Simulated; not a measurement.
**F_N (+1) in a 72-atom cell of GaN (P6_3mc)**

How does the lattice of GaN (P6_3mc) respond to F_N at charge +1, and which states lie at the filling edge? The model is a cell of 72 host atoms with 1 N taken out and 1 F put in.

Program: an electronic-structure code. Level of theory: plane-wave PAW DFT, r2SCAN; relaxation and single points of a defect supercell at fixed charge in a uniform background. Results are calculated unless marked as measured.

## 1. The starting structure

The cell holds 72 atoms: 36 Ga, 35 N and 1 F. Cell: a = 9.550 Å, b = 9.550 Å, c = 10.368 Å, α = 90.0°, β = 90.0°, γ = 120.0°. It derives from GaN (space group P6_3mc). Nearest the centre at fractional (0.556, 0.444, 0.438): F35 at 0.00 Å, Ga26 at 1.95 Å, Ga58 at 1.95 Å, Ga34 at 1.95 Å, Ga33 at 1.95 Å, N28 at 3.18 Å, N32 at 3.18 Å, N60 at 3.18 Å. The cell carries charge +1.

Coordinates:

```xyz
72
Lattice="9.5498 0.0000 0.0000 -4.7749 8.2704 0.0000 0.0000 0.0000 10.3677" Properties=species:S:1:pos:R:3 pbc="T T T"
Ga    1.5916    0.9189    2.5873
Ga    0.0000    1.8379    5.1792
N     1.5916    0.9189    4.5405
N     0.0000    1.8379    1.9486
Ga    1.5916    0.9189    7.7711
Ga    0.0000    1.8379   10.3630
N     1.5916    0.9189    9.7243
N     0.0000    1.8379    7.1324
Ga    0.0000    3.6757    2.5873
Ga   -1.5916    4.5947    5.1792
N     0.0000    3.6757    4.5405
N    -1.5916    4.5947    1.9486
Ga    0.0000    3.6757    7.7711
Ga   -1.5916    4.5947   10.3630
N     0.0000    3.6757    9.7243
N    -1.5916    4.5947    7.1324
Ga   -1.5916    6.4325    2.5873
Ga   -3.1833    7.3515    5.1792
N    -1.5916    6.4325    4.5405
N    -3.1833    7.3515    1.9486
Ga   -1.5916    6.4325    7.7711
Ga   -3.1833    7.3515   10.3630
N    -1.5916    6.4325    9.7243
N    -3.1833    7.3515    7.1324
Ga    4.7749    0.9189    2.5873
Ga    3.1833    1.8379    5.1792
N     4.7749    0.9189    4.5405
N     3.1833    1.8379    1.9486
Ga    4.7749    0.9189    7.7711
Ga    3.1833    1.8379   10.3630
N     4.7749    0.9189    9.7243
N     3.1833    1.8379    7.1324
Ga    3.1833    3.6757    2.5873
Ga    1.5916    4.5947    5.1792
F     3.1833    3.6757    4.5405
N     1.5916    4.5947    1.9486
Ga    3.1833    3.6757    7.7711
Ga    1.5916    4.5947   10.3630
N     3.1833    3.6757    9.7243
N     1.5916    4.5947    7.1324
Ga    1.5916    6.4325    2.5873
Ga    0.0000    7.3515    5.1792
N     1.5916    6.4325    4.5405
N     0.0000    7.3515    1.9486
Ga    1.5916    6.4325    7.7711
Ga    0.0000    7.3515   10.3630
N     1.5916    6.4325    9.7243
N     0.0000    7.3515    7.1324
Ga    7.9582    0.9189    2.5873
Ga    6.3665    1.8379    5.1792
N     7.9582    0.9189    4.5405
N     6.3665    1.8379    1.9486
Ga    7.9582    0.9189    7.7711
Ga    6.3665    1.8379   10.3630
N     7.9582    0.9189    9.7243
N     6.3665    1.8379    7.1324
Ga    6.3665    3.6757    2.5873
Ga    4.7749    4.5947    5.1792
N     6.3665    3.6757    4.5405
N     4.7749    4.5947    1.9486
Ga    6.3665    3.6757    7.7711
Ga    4.7749    4.5947   10.3630
N     6.3665    3.6757    9.7243
N     4.7749    4.5947    7.1324
Ga    4.7749    6.4325    2.5873
Ga    3.1833    7.3515    5.1792
N     4.7749    6.4325    4.5405
N     3.1833    7.3515    1.9486
Ga    4.7749    6.4325    7.7711
Ga    3.1833    7.3515   10.3630
N     4.7749    6.4325    9.7243
N     3.1833    7.3515    7.1324
```

Known beforehand: the electronic dielectric constant, (5.83, 5.83, 6.02), and the static one, (10.10, 10.10, 11.19), computed on the host (DFPT, PBEsol, on the r2SCAN cell), and a cell off the functional's own equilibrium shifts the ionic part.

The cell's shortest repeat is 9.5 Å.

Spin is on, and the cell's moment is fixed at 1 μB.

## 2. Relaxation, r2SCAN

Each atom starts 0.05 Å or so off its site in a random direction: a symmetric start keeps its symmetry, and would miss off-centre moves and Jahn–Teller distortions. Forces are taken at one point at (¼, ¼, ¼). The cell holds 1 electron fewer than the neutral one, with a uniform background that keeps it neutral on the whole. The electron count is odd, so at least one spin is unpaired; this run locks the moment at 1 μB.

Contents of qp1_M1.relax/input.yaml:

```yaml
crystal:
  lattice:
    - [3.18327254, 0.0, 0.0]
    - [-1.59163627, 2.75679489, 0.0]
    - [0.0, 0.0, 5.18383161]
  atoms:
    - { symbol: Ga, position: [0.66666667, 0.33333333, 0.49910624] }
    - { symbol: Ga, position: [0.33333333, 0.66666667, 0.99910624] }
    - { symbol: "N", position: [0.66666667, 0.33333333, 0.87589376] }
    - { symbol: "N", position: [0.33333333, 0.66666667, 0.37589376] }
  supercell: [3, 3, 2]
  defects: [{ substitution: { at: 34, symbol: F } }]
total_charge: 1
basis:
  ecutwfc: 500
  xc_grid: 2
hamiltonian:
  xc: r2scan
  pseudopotentials: { kind: paw, paw: { folder: soft_1 } }
kpoints:
  mp_grid: { grid: [1, 1, 1], shift: [0.25, 0.25, 0.25] }
magnetization:
  spin_polarized: true
  initial_magnetization: 1
  spin_locking: { lock_magnetization: hard }
scf:
  occupations: { method: fixed }
  max_iter: 100
output:
  forces: true
  charged_corrections: { epsilon: [5.83, 5.83, 6.02], static_epsilon: [10.1, 10.1, 11.19] }
relax:
  f_tol: 0.02
  max_steps: 80
  random_displacement: { amplitude: 0.05, seed: 9211 }
checkpoint:
  write: "../qp1_M1.relax.run"
  compress: false
  write_wavefunctions: true
  write_every: 100000
```

Launch:

```bash
dft run input.yaml --threads 4 --pin off --max-ram 15073MiB --backend cpu --events-out ev --progress --plain --runs-dir out
```

Numbers of over 12 decimals in the logs are rounded to 6 here.

What it wrote:

```text
[... repeated set-up lines and file paths are left out, and long positions are rounded to six places ...]
Warning: This run holds its total moment fixed (magnetization.spin_locking.lock_magnetization: hard) and mixes its density by anderson or broyden (scf.mixing.algorithm, typed or taken by auto). [...]
Engine: dft, aarch64-unknown-linux-gnu
Pseudopotentials: kind: paw
Pseudopotential: Ga, paw, valence charge 13, recommended cutoff 500 eV (meta_gga), soft_1/Ga.paw
Pseudopotential: N, paw, valence charge 5, recommended cutoff 500 eV (meta_gga), soft_1/N.paw
Pseudopotential: F, paw, valence charge 7, recommended cutoff 500 eV (meta_gga), soft_1/F.paw
Functional definition: r2SCAN
  parameter k0 = 0.174
  parameter k1 = 0.065
  parameter a1 = 4.9479
  exchange = r2scan_x(k0 = k0, k1 = k1, a1 = a1)
  correlation = r2scan_c
Crystal: 72 atoms, lattice volume = 818.845 Å³
Basis set: ecut = 500 eV, 20899 PW (Γ), exchange–correlation on 144×144×160 points (8 copies of the dense FFT grid, shifted against one another)
Bands: 397, of which v1, the nominal top of the filled ones, is band 325 counted from 1 (324 counted from 0)
Symmetry: 1 space group operations
k-points: 1
Non-local potential: Ga, projectors of the file, l = 0: 2, l = 1: 2, l = 2: 3, l = 3: 1
Non-local potential: N, projectors of the file, l = 0: 2, l = 1: 2, l = 2: 1
Non-local potential: F, projectors of the file, l = 0: 2, l = 1: 2, l = 2: 1
PAW form: soft (Blöchl's): semilocal exchange-correlation on the pseudo side does not see the compensation charge
PAW frozen core: Ga, regenerated for the run's functional (the file was generated under x = pbe(κ = 0.804, μ = 0.219515), c = pbe(β = 0.066725))
PAW frozen core: N, regenerated for the run's functional (the file was generated under x = pbe(κ = 0.804, μ = 0.219515), c = pbe(β = 0.066725))
PAW frozen core: F, regenerated for the run's functional (the file was generated under x = pbe(κ = 0.804, μ = 0.219515), c = pbe(β = 0.066725))
PAW one-centre angular grid: Ga, 590 points (default); XC on 160 Gauss nodes
PAW one-centre angular grid: N, 302 points (default); XC on 160 Gauss nodes
PAW one-centre angular grid: F, 302 points (default); XC on 160 Gauss nodes
Initial density: superposition of atomic densities (chi_scale 0.1, normalization cell, long waves kept (reshape's long-wave potential 0.53 eV rms))
Starting moments: Σ|m| = 1 μB on 72 of 72 sites
Initial wavefunctions: pseudopotential atomic-orbital guess
Functional: x = r2scan, c = r2scan; τ floored in thin density (d = 2e-4 eV/Å³)
SCF iter   1: F=—  HF=-150822.102525 eV  |F-HF|=—  |Δ(HF+E_count)|=         —  Δρ=7.57e-2 (↑7.41e-2 ↓7.57e-2)  dr2=1.98e2  dr2_τ=3.07e0  dr2_m=2.11e-2  M=1.000 μB ∫|m|=1.035 μB  β_m=1.20  ethr=3.10e-3  ⟨swp⟩=4.0  Hψ=2094  notcnv=0  defer=136
preconditioner: auto → Resta (q_TF=auto, 2.625 Å⁻¹)  ε∞=4.3  [insulator: Δε(μ)=0.764 eV  Ē_g=18.098 eV  n_scr=236 (ndim 8)  ℏωp=33.1 eV  f_vac=0.000  ε∞_Penn≈4.3]
spin=Collinear: Resta preconditioning applied to the charge; magnetization (m = ρ↑ − ρ↓) channel mixes plain (no charge-response kernel on spin).
SCF iter   2: F=—  HF=-150788.934210 eV  |F-HF|=—  |Δ(HF+E_count)|=    3.32e1  Δρ=3.95e-2 (↑3.95e-2 ↓3.91e-2)  dr2=4.83e1  dr2_τ=2.88e-1  dr2_m=5.57e-3  M=1.000 μB ∫|m|=1.097 μB  β_m=1.20  ethr=3.10e-3  ⟨swp⟩=5.0  Hψ=1907  notcnv=0  defer=138  κ⁻¹=1.0e0(r=1)
SCF iter   3: F=—  HF=-150782.815772 eV  |F-HF|=—  |Δ(HF+E_count)|=    6.12e0  Δρ=2.23e-2 (↑2.23e-2 ↓2.23e-2)  dr2=1.20e1  dr2_τ=6.17e-2  dr2_m=7.94e-3  M=1.000 μB ∫|m|=1.197 μB  β_m=1.20  ethr=3.10e-3  ⟨swp⟩=3.5  Hψ=1104  notcnv=0  defer=140  κ⁻¹=8.1e-2(r=2)
SCF iter   4: F=—  HF=-150781.708153 eV  |F-HF|=—  |Δ(HF+E_count)|=    1.11e0  Δρ=1.07e-2 (↑1.07e-2 ↓1.07e-2)  dr2=2.34e0  dr2_τ=2.17e-2  dr2_m=5.28e-3  M=1.000 μB ∫|m|=1.221 μB  β_m=1.20  ethr=1.85e-3  ⟨swp⟩=4.0  Hψ=1248  notcnv=0  defer=140  κ⁻¹=6.4e-3(r=3)
SCF iter   5: F=—  HF=-150781.440102 eV  |F-HF|=—  |Δ(HF+E_count)|=   2.68e-1  Δρ=3.83e-3 (↑3.68e-3 ↓3.83e-3)  dr2=3.23e-1  dr2_τ=3.07e-3  dr2_m=5.22e-3  M=1.000 μB ∫|m|=1.115 μB  β_m=1.20  ethr=3.61e-4  ⟨swp⟩=4.0  Hψ=1531  notcnv=0  defer=141  κ⁻¹=1.9e-3(r=4)
SCF iter   6: F=—  HF=-150781.483902 eV  |F-HF|=—  |Δ(HF+E_count)|=   4.38e-2  Δρ=2.13e-3 (↑2.13e-3 ↓2.04e-3)  dr2=8.70e-2  dr2_τ=6.57e-4  dr2_m=7.61e-4  M=1.000 μB ∫|m|=1.133 μB  β_m=1.20  ethr=4.98e-5  ⟨swp⟩=3.5  Hψ=1100  notcnv=0  defer=141  κ⁻¹=4.0e-4(r=5)
SCF iter   7: F=—  HF=-150781.514155 eV  |F-HF|=—  |Δ(HF+E_count)|=   3.03e-2  Δρ=1.34e-3 (↑1.33e-3 ↓1.34e-3)  dr2=3.26e-2  dr2_τ=1.94e-4  dr2_m=3.06e-4  M=1.000 μB ∫|m|=1.143 μB  β_m=1.20  ethr=1.34e-5  ⟨swp⟩=3.0  Hψ=1314  notcnv=0  defer=141  κ⁻¹=1.3e-4(r=6)
SCF iter   8: F=—  HF=-150781.527218 eV  |F-HF|=—  |Δ(HF+E_count)|=   1.31e-2  Δρ=4.70e-4 (↑4.60e-4 ↓4.70e-4)  dr2=3.68e-3  dr2_τ=3.96e-5  dr2_m=2.03e-5  M=1.000 μB ∫|m|=1.142 μB  β_m=1.20  ethr=5.02e-6  ⟨swp⟩=3.0  Hψ=1314  notcnv=0  defer=141  κ⁻¹=2.5e-5(r=7)
SCF iter   9: F=—  HF=-150781.527742 eV  |F-HF|=—  |Δ(HF+E_count)|=   5.24e-4  Δρ=1.84e-4 (↑1.68e-4 ↓1.84e-4)  dr2=6.90e-4  dr2_τ=4.30e-6  dr2_m=3.17e-6  M=1.000 μB ∫|m|=1.139 μB  β_m=1.20  ethr=5.66e-7  ⟨swp⟩=2.5  Hψ=1448  notcnv=0  defer=141  κ⁻¹=3.1e-6(r=8)
SCF iter  10: F=—  HF=-150781.528124 eV  |F-HF|=—  |Δ(HF+E_count)|=   3.82e-4  Δρ=8.46e-5 (↑8.39e-5 ↓8.46e-5)  dr2=1.48e-4  dr2_τ=1.92e-6  dr2_m=1.11e-6  M=1.000 μB ∫|m|=1.140 μB  β_m=1.20  ethr=1.06e-7  ⟨swp⟩=2.0  Hψ=1281  notcnv=0  defer=141  κ⁻¹=3.3e-6(r=8)
SCF iter  11: F=—  HF=-150781.528264 eV  |F-HF|=—  |Δ(HF+E_count)|=   1.40e-4  Δρ=4.02e-5 (↑4.02e-5 ↓3.99e-5)  dr2=2.32e-5  dr2_τ=2.38e-7  dr2_m=6.21e-7  M=1.000 μB ∫|m|=1.140 μB  β_m=1.20  ethr=2.28e-8  ⟨swp⟩=2.0  Hψ=1306  notcnv=0  defer=141  κ⁻¹=2.1e-6(r=8)
SCF iter  12: F=—  HF=-150781.528293 eV  |F-HF|=—  |Δ(HF+E_count)|=   2.85e-5  Δρ=2.73e-5 (↑2.67e-5 ↓2.73e-5)  dr2=1.16e-5  dr2_τ=7.64e-8  dr2_m=4.35e-8  M=1.000 μB ∫|m|=1.139 μB  β_m=1.20  ethr=1.54e-9  ⟨swp⟩=3.5  Hψ=2099  notcnv=0  κ⁻¹=1.4e-6(r=8)
SCF iter  13: F=-150781.528303 eV  HF=-150781.528302 eV  |F-HF|=1.95e-7  |Δ(HF+E_count)|=   9.73e-6  Δρ=1.00e-5 (↑1.00e-5 ↓9.21e-6)  dr2=1.93e-6  dr2_τ=1.37e-8  dr2_m=3.37e-8  M=1.000 μB ∫|m|=1.139 μB  ethr=1.54e-9  ⟨swp⟩=3.0  Hψ=2068  notcnv=0
SCF 1 converged in 13 iterations: F = -150781.528303 eV  dr2 = 1.93e-6
  greatest PAW one-centre occupation: 0.995 electrons in one spin orbital (limit 2), on the Ga atom at site 32 (counted from 0), in its partial waves of l = 2
[...]
SCF iter   3: F=—  HF=-150784.488479 eV  |F-HF|=—  |Δ(HF+E_count)|=   6.49e-5  Δρ=7.13e-5 (↑6.90e-5 ↓7.13e-5)  dr2=9.84e-5  dr2_τ=1.09e-6  dr2_m=1.76e-7  M=1.000 μB ∫|m|=1.125 μB  β_m=1.20  ethr=6.20e-8  ⟨swp⟩=2.0  Hψ=1233  notcnv=0  defer=135  κ⁻¹=1.2e-1(r=2)
SCF iter   4: F=—  HF=-150784.488974 eV  |F-HF|=—  |Δ(HF+E_count)|=   4.95e-4  Δρ=1.73e-5 (↑1.73e-5 ↓1.71e-5)  dr2=5.86e-6  dr2_τ=8.92e-8  dr2_m=3.47e-8  M=1.000 μB ∫|m|=1.125 μB  β_m=1.20  ethr=1.52e-8  ⟨swp⟩=2.0  Hψ=1305  notcnv=0  defer=135  κ⁻¹=2.2e-3(r=3)
SCF iter   5: F=—  HF=-150784.488975 eV  |F-HF|=—  |Δ(HF+E_count)|=   1.51e-6  Δρ=1.02e-5 (↑1.02e-5 ↓9.67e-6)  dr2=2.07e-6  dr2_τ=2.07e-8  dr2_m=1.54e-8  M=1.000 μB ∫|m|=1.125 μB  β_m=1.20  ethr=9.03e-10  ⟨swp⟩=2.0  Hψ=1308  notcnv=0  defer=135  κ⁻¹=8.7e-4(r=4)
SCF iter   6: F=—  HF=-150784.488976 eV  |F-HF|=—  |Δ(HF+E_count)|=   5.79e-7  Δρ=4.75e-6 (↑4.49e-6 ↓4.75e-6)  dr2=5.61e-7  dr2_τ=3.98e-9  dr2_m=5.47e-9  M=1.000 μB ∫|m|=1.125 μB  β_m=1.20  ethr=3.19e-10  ⟨swp⟩=2.0  Hψ=1303  notcnv=0  defer=135  κ⁻¹=2.0e-4(r=5)
SCF iter   7: F=—  HF=-150784.488976 eV  |F-HF|=—  |Δ(HF+E_count)|=   4.71e-9  Δρ=1.99e-6 (↑1.94e-6 ↓1.99e-6)  dr2=6.63e-8  dr2_τ=1.13e-9  dr2_m=1.98e-9  M=1.000 μB ∫|m|=1.125 μB  β_m=1.20  ethr=1.54e-11  ⟨swp⟩=1.5  Hψ=2218  notcnv=0  κ⁻¹=6.2e-5(r=6)
SCF iter   8: F=-150784.488976 eV  HF=-150784.488976 eV  |F-HF|=2.76e-8  |Δ(HF+E_count)|=   1.51e-8  Δρ=1.27e-6 (↑1.23e-6 ↓1.27e-6)  dr2=1.68e-8  dr2_τ=5.94e-10  dr2_m=1.02e-10  M=1.000 μB ∫|m|=1.125 μB  ethr=1.02e-11  ⟨swp⟩=3.0  Hψ=2022  notcnv=0
SCF 11 converged in 8 iterations: F = -150784.488976 eV  dr2 = 1.68e-8
relax step  11: F+E_penalty+E_count = -150784.48897592 eV  Δ(F+E_penalty+E_count) = -2.349e-4 eV  max|allowed force component| = 3.256e-3 eV/Å  Δτ_max = 0.0069 Å  (8 SCF iters, accepted)
NSCF: frozen V_eff on 1 k-points
the band table was solved once a step of the walk had ended and its energy, with any forces and stress, was formed, with the checks that follow a solve (2980 applications of the Hamiltonian). They found nothing against the state; [...]
iter 1 solved again at ethr=2.59e-12 eV; its pass at ethr=3.10e-3 eV (dr2=1.68e-8 eV) is discarded
SCF iter   1: F=—  HF=-150784.488976 eV  |F-HF|=—  |Δ(HF+E_count)|=         —  Δρ=1.27e-6 (↑1.23e-6 ↓1.27e-6)  dr2=1.68e-8  dr2_τ=5.93e-10  dr2_m=1.02e-10  M=1.000 μB ∫|m|=1.125 μB  β_m=1.20  ethr=2.59e-12  ⟨swp⟩=2.0  Hψ=2776  notcnv=0
SCF iter   2: F=-150784.488976 eV  HF=-150784.488976 eV  |F-HF|=1.60e-8  |Δ(HF+E_count)|=   1.49e-8  Δρ=9.12e-7 (↑9.03e-7 ↓9.12e-7)  dr2=9.47e-9  dr2_τ=2.91e-10  dr2_m=7.23e-12  M=1.000 μB ∫|m|=1.125 μB  ethr=2.59e-12  ⟨swp⟩=3.0  Hψ=1777  notcnv=0
SCF 12 converged in 2 iterations: F = -150784.488976 eV  dr2 = 9.47e-9
NSCF: frozen V_eff on 1 k-points
the band table was solved once a step of the walk had ended and its energy, with any forces and stress, was formed, with the checks that follow a solve (2221 applications of the Hamiltonian). They found nothing against the state; [...]
SCF converged after 2 iterations
Stability not checked: this state was not tested for a lower state beside it, because the mixer in use, unlike msr1, does not test its closes by its own steps (another_mixer; see scf.mixing.algorithm and scf.lower_state_search)
Magnetization: 1.0000 μB (325.0000 up, 324.0000 down)
Absolute magnetization: 1.1210 μB (∫|ρ↑−ρ↓|, with the PAW one-centre terms)
Spin contamination: 0.0037 ħ² per cell (⟨S²⟩ above its minimum at these occupations)
Per-site moments (μB) at R_I (Å): [(-8.30812946122879e-5, 0.799510), (-2.8857659699874265e-5, 0.801020), (0.018614, 0.785031), [... 69 left out ...]
Free energy (F): -150784.488976 eV
Harris-Foulkes:  -150784.488976 eV  (|F-HF|=1.60e-8)
Internal energy: -150784.488976 eV  (E = F + TS)
E sigma→0 (E₀):  -150784.488976 eV
Fermi energy:    11.413828 (↑ 11.413828, ↓ 9.119272) eV
--- Per-component energies (eV) ---
  E_band       = -586.703288
  E_kinetic    = 8718.995138
  E_local      = -51390.405381  (includes V_loc(G=0)·N_el)
  E_nonlocal   = -1860.493444
  E_hartree    = 32525.534572
  E_xc         = -4180.905252
  E_vxc        = -5058.765107  (∫ρ·V_xc dr)
  E_paw        = -77164.687168  (= ΣΔE_a)
  E_vpaw       = -16324.393229  (= ΣTr[D̂ρ^β])
  E_aug_tail   = 0.001193  (compensation charges beyond the density's cutoff)
  E_vtau       = 277.288632  (kinetic-family band-sum trace: ∫τ·v_τ [+ j·A + Jᵃ·Aᵃ] dr)
  E_ewald      = -57407.952122
  E_core_change = -24.576512  (= ΣΔE_core)
  E_smearing   = -0.000000  (= −TS)
  E_closure    = 0.000000  (closes the sum)
  E_deformation_potential = 18.069634  (in the stress; not in F)
  Σ components = -150784.488976   (vs F -150784.488976, Δ=0.00e0)
--- Forces (eV/Å), atoms counted from 1 ---
  atom   1  Ga    -0.00084509    -0.00038020     0.00040778
  atom   2  Ga     0.00025941    -0.00206904    -0.00048240
  [... 23 atoms left out ...]
  atom  26  Ga     0.00035848     0.00039876    -0.00111942
  [... 1 atom left out ...]
  atom  28  N      0.00029603     0.00114306     0.00105661
  [... 3 atoms left out ...]
  atom  32  N      0.00030864     0.00058953    -0.00141376
  atom  33  Ga     0.00026938    -0.00077093    -0.00044566
  atom  34  Ga    -0.00114725     0.00102364     0.00015464
  atom  35  F      0.00017636    -0.00031181     0.00007326
  atom  36  N      0.00104761     0.00023224     0.00163904
  [... 21 atoms left out ...]
  atom  58  Ga    -0.00115035     0.00063854    -0.00076593
  [... 1 atom left out ...]
  atom  60  N     -0.00038902    -0.00004333     0.00086705
  [... 3 atoms left out ...]
  atom  64  N      0.00060981     0.00009962     0.00135335
  [... 8 atoms left out ...]
  max |Σ_I F_I| component: 7.32e-3 eV/Å
--- Charged-cell corrections in eV (Makov–Payne, q = +1.000 e, ε = [10.100, 10.100, 11.190]) ---
  F (periodic)     = -150784.488976  (uncorrected; the corrections below are reported, never added to it)
  E_corr1          = +0.209877  (monopole, q²α_M/2ε̄L, of the cell on which ε is isotropic)
  F Makov-Payne    = -150784.279099  (F + E_corr1; no measured alignment; for a localised charge, not one spread in a band: unchecked)
  no potential alignment in this run, which stands beside a crystal: run the host's input off dft write-host-input, and read the two finished runs by dft place-levels (neither reads a slab, a wire or a sheet, whose cell leaves a vacuum)
--- Band table (eV) ---
  k-point 0 ↑: bands = ["-16.8799", "-7.1594", "-6.9722", "-6.9504", [... 389 left out ...] "18.5504", "18.5872", "18.8539", "18.8999"]
  k-point 0 ↓: bands = ["-16.7508", "-7.1478", "-6.9604", "-6.9369", [... 389 left out ...] "18.5725", "18.6183", "18.8752", "18.9320"]
--- Relaxed structure (11 steps of the walk, 11 accepted, 0 SCFs on fresh bases) ---
  F+E_penalty+E_count = -150784.48897592 eV   max|allowed force component| = 3.256e-3 eV/Å
  atoms:
    - { symbol: Ga, position: [0.220294, 0.108989, 0.249957] }
    - { symbol: Ga, position: [0.109280, 0.221343, 0.500689] }
    [... 23 atoms left out ...]
    - { symbol: Ga, position: [0.431149, 0.198410, 0.506093] }
    [... 1 atom left out ...]
    - { symbol: N, position: [0.441997, 0.217846, 0.185589] }
    [... 3 atoms left out ...]
    - { symbol: N, position: [0.445014, 0.222756, 0.688934] }
    - { symbol: Ga, position: [0.552815, 0.442228, 0.222594] }
    - { symbol: Ga, position: [0.433898, 0.565746, 0.506189] }
    - { symbol: F, position: [0.485375, 0.405767, 0.411300] }
    - { symbol: N, position: [0.442627, 0.556416, 0.185906] }
    [... 21 atoms left out ...]
    - { symbol: Ga, position: [0.782571, 0.559333, 0.506770] }
    [... 1 atom left out ...]
    - { symbol: N, position: [0.777831, 0.555280, 0.188296] }
    [... 3 atoms left out ...]
    - { symbol: N, position: [0.783367, 0.558150, 0.695130] }
    [... 8 atoms left out ...]
```

Elapsed: 15 min, on 4 threads of Arm Neoverse V1, shared host; peak memory 4.9 GiB; 58 min of CPU time.

Relaxation path:

```
step  energy less that of the first step (eV)  largest force component (eV/Å)
   1                                   0.0000                          3.2829
   2                                  -2.0933                          1.3580
   3                                  -2.7273                          0.3157
   4                                  -2.8288                          0.3994
   5                                  -2.8916                          0.2116
   6                                  -2.9153                          0.1728
   7                                  -2.9430                          0.2895
   8                                  -2.9575                          0.0836
   9                                  -2.9580                          0.0690
  10                                  -2.9604                          0.0264
  11                                  -2.9607                          0.0033
```

The atoms that moved most (Å, from the sites as typed, ahead of the random displacement, the mean shift of all atoms taken out):

```csv
atom,dx,dy,dz,length
F35,-0.478,-0.313,-0.279,0.636
Ga33,-0.008,-0.012,-0.282,0.283
Ga26,-0.006,-0.190,0.065,0.201
Ga34,-0.142,0.091,0.066,0.181
N64,0.049,0.028,0.072,0.091
Ga58,0.035,0.038,0.072,0.089
Ga69,0.020,0.030,0.029,0.046
Ga61,0.037,0.003,0.027,0.046
```

The largest force component ends at 0.0033 eV/Å, within the tolerance of 0.02 eV/Å. The energy fell by 2.96 eV, counted from the randomly displaced start.

Neighbours of F35 at the end:

```csv
atom,distance (Å)
Ga26,2.032
Ga33,2.035
Ga34,2.072
Ga58,2.650
N3,2.731
N11,2.756
N28,2.850
N36,2.878
```

(Continued in part 2 of 2.)

[Logs are printed without paths, hosts, clocks, repeated set-up lines and the standing remarks that a program may print on its own settings, such as how far it seeks lower states.]

[Hosts, paths, dates, database ids (printed as entryN), source tags and the programs' standing remarks are cut or masked in the printed files.]

[A defect's name tells the site on which it was built; relaxed atoms can leave that site.]

[For some hosts the program warned that the k-mesh of the response run may be too coarse for force constants and the static dielectric constant; such warnings are not shown here.]
